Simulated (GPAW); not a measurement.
Two runs on CuI (Cmcm).

The structure is orthorhombic, space group Cmcm (No. 63). The conventional cell has a = 7.466 Å, b = 7.422 Å, c = 4.307 Å, α = 90.00°, β = 90.00°, γ = 90.00°. Nearest to Cu lie 2 Cu at 2.46 Å and 3 I at 2.58 to 2.59 Å. I has 3 Cu at 2.58 to 2.59 Å nearest. Farther neighbours and most contacts between anions are not listed.

```xyz
4
Lattice="3.7332 -3.7111 0.0000 3.7332 3.7111 0.0000 0.0000 0.0000 4.3070" Properties=species:S:1:pos:R:3 pbc="T T T"
Cu    3.7332    0.5905    3.2302
Cu    3.7332   -0.5905    1.0767
I     3.7332   -2.0043    3.2302
I     3.7332    2.0043    1.0767
```

The cell and positions are those that the Materials Project relaxed with its own functionals (PBE, PBE+U or r2SCAN), kept fixed. This is not the form that CuI usually takes at ambient conditions. Spin-orbit coupling is left out unless a run names it.

The first (GPAW, G0W0 on LDA, PAW, 2×2×2 mesh, 186 bands, screening to 78 eV, Godby-Needs plasmon pole) moved the gap on the mesh from 0.87 eV to 2.04 eV.

Q: What gap does the second give (GPAW, G0W0 on LDA, PAW, 2×2×2 mesh, 186 bands, screening to 78 eV, full frequency, Hilbert transform)?

2.03 eV, that is −0.01 eV from the first. These two treatments agree here; that need not hold for other pole counts or grids.

These stock PAW sets were not made for GW; the filled d or f shell of I lies in the frozen core, which bears on start and correction.

In the G0W0 run levels were corrected at 1 k point alone, so a gap called «on the mesh» is the least over those, and an edge elsewhere would be missed.

Wall times in the study that this comes from, which may hold more runs than are used here (GPAW, LDA, CuI, 4 atoms, cutoff 600 eV), all on 4 MPI ranks of Arm Neoverse V2, shared host:

| run | k-mesh | bands | screening cutoff | frequencies | wall time |
| --- | --- | --- | --- | --- | --- |
| SCF | 4×4×6 | – | – | – | 14 s |
| states at fixed density | 2×2×2 | 411 | – | – | 1.7 min |
| G0W0 | 2×2×2 | 186 | 78 eV | plasmon pole | 19 s |
| G0W0 | 2×2×2 | 186 | 78 eV | full frequency | 53 s |

Each time is that of one step. Some steps read the files of earlier runs, which need not all be listed here.

[Paths, hosts, dates, memory and timing lines, banners, echoed tables and standing remarks are left out of the program output.]

[Logs are printed without paths, hosts, clocks, repeated set-up lines and the standing remarks that a program may print on its own settings, such as how far it seeks lower states.]

[Runs of the session that timed out or met a known fault of the program may be left out.]

[Hosts, paths, dates, database ids (printed as entryN), source tags and the programs' standing remarks are cut or masked in the printed files.]
